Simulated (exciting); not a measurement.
Consider Y2CN2O2, space group P-3m1.

```xyz
7
Lattice="3.6990 0.0000 0.0000 -1.8495 3.2034 0.0000 0.0000 0.0000 8.1689" Properties=species:S:1:pos:R:3 pbc="T T T"
Y     1.8495    1.0678    2.6343
Y     0.0000    2.1356    5.5346
O     1.8495    1.0678    4.9286
O     0.0000    2.1356    3.2403
N     0.0000    0.0000    6.9423
N     0.0000    0.0000    1.2266
C     0.0000    0.0000    0.0000
```

Absorber: atom 5, with 1 C at 1.23 Å (terminal, site symmetry 3m). Method: exciting, all-electron LAPW+lo, LDA, exchange and screened direct term (singlet BSE), 4×4×2 shifted k points, 44 conduction bands, |G+q| up to 3 bohr⁻¹, full RPA screening with nempty = 73, Lorentzian half width 0.45 eV.

Q: Predict the N K near-edge structure at this level.

Bound core exciton? Yes on this mesh: the first bright state (over 5 % of the brightest) lies at -1.33 eV from the Kohn–Sham onset and at -1.56 eV from the lowest bare transition of its own mesh; weaker or dark states reach down to -1.42 eV. Maxima (height): -1.3 eV (1.00), 0.7 eV (0.32), 3.9 eV (0.40) and 6.0 eV (0.34).

Energy from the Kohn–Sham onset, core level to the lowest empty state found on the meshes used; Im ε in relative units:

| E (eV) | Im ε |
| --- | --- |
| -5.0 | 0.02 |
| -4.5 | 0.03 |
| -4.0 | 0.04 |
| -3.5 | 0.05 |
| -3.0 | 0.08 |
| -2.5 | 0.14 |
| -2.0 | 0.32 |
| -1.5 | 0.87 |
| -1.0 | 0.70 |
| -0.5 | 0.32 |
| 0.0 | 0.27 |
| 0.5 | 0.31 |
| 1.0 | 0.32 |
| 1.5 | 0.28 |
| 2.0 | 0.27 |
| 2.5 | 0.31 |
| 3.0 | 0.35 |
| 3.5 | 0.38 |
| 4.0 | 0.40 |
| 4.5 | 0.38 |
| 5.0 | 0.29 |
| 5.5 | 0.28 |
| 6.0 | 0.34 |
| 6.5 | 0.28 |
| 7.0 | 0.19 |
| 7.5 | 0.14 |
| 8.0 | 0.12 |
| 8.5 | 0.12 |
| 9.0 | 0.10 |
| 9.5 | 0.08 |
| 10.0 | 0.08 |
| 10.5 | 0.08 |
| 11.0 | 0.08 |
| 11.5 | 0.08 |
| 12.0 | 0.08 |
| 12.5 | 0.09 |
| 13.0 | 0.09 |
| 13.5 | 0.08 |
| 14.0 | 0.08 |
| 14.5 | 0.09 |
| 15.0 | 0.11 |
| 15.5 | 0.11 |
| 16.0 | 0.10 |
| 16.5 | 0.11 |
| 17.0 | 0.11 |
| 17.5 | 0.10 |
| 18.0 | 0.10 |
| 18.5 | 0.11 |
| 19.0 | 0.12 |
| 19.5 | 0.11 |
| 20.0 | 0.11 |
| 20.5 | 0.10 |

A mesh of 32 points doesn't converge binding energies, and fine structure above the first lines is partly noise of the mesh. The kernel cutoff is low for a compact core orbital, so the effect of exchange is a lower bound. The zero comes from the unshifted 5×5×2 ground-state mesh; it is exact only where the band minimum lies on that mesh. The Kohn–Sham onset, 375 eV, is no photon energy: the scale needs a rigid shift. No quasiparticle correction widens the gap or stretches the bands. Vibrations and energy-dependent lifetimes are left out. The structure is a Materials Project entry, computed there, and may be a hypothetical form.

Wall times in the study that this comes from, which may hold more runs than are used here (exciting, LDA, LAPW, Y2CN2O2, 7 atoms), all on 4 MPI ranks of Arm Neoverse V1, shared host:

| run | k-mesh | empty bands | runs | wall time |
| --- | --- | --- | --- | --- |
| SCF | 5×5×2 | – | 2 | 11 to 13 min each |
| core-level BSE | 4×4×2 | 44 | 1 | 24 min |

Each time is that of one step. Some steps read the files of earlier runs, which need not all be listed here.

[Banner, clock and machine lines of the logs are left out without a mark of their own.]

[Logs are printed without paths, hosts, clocks, repeated set-up lines and the standing remarks that a program may print on its own settings, such as how far it seeks lower states.]

[Hosts, paths, dates, database ids (printed as entryN), source tags and the programs' standing remarks are cut or masked in the printed files.]
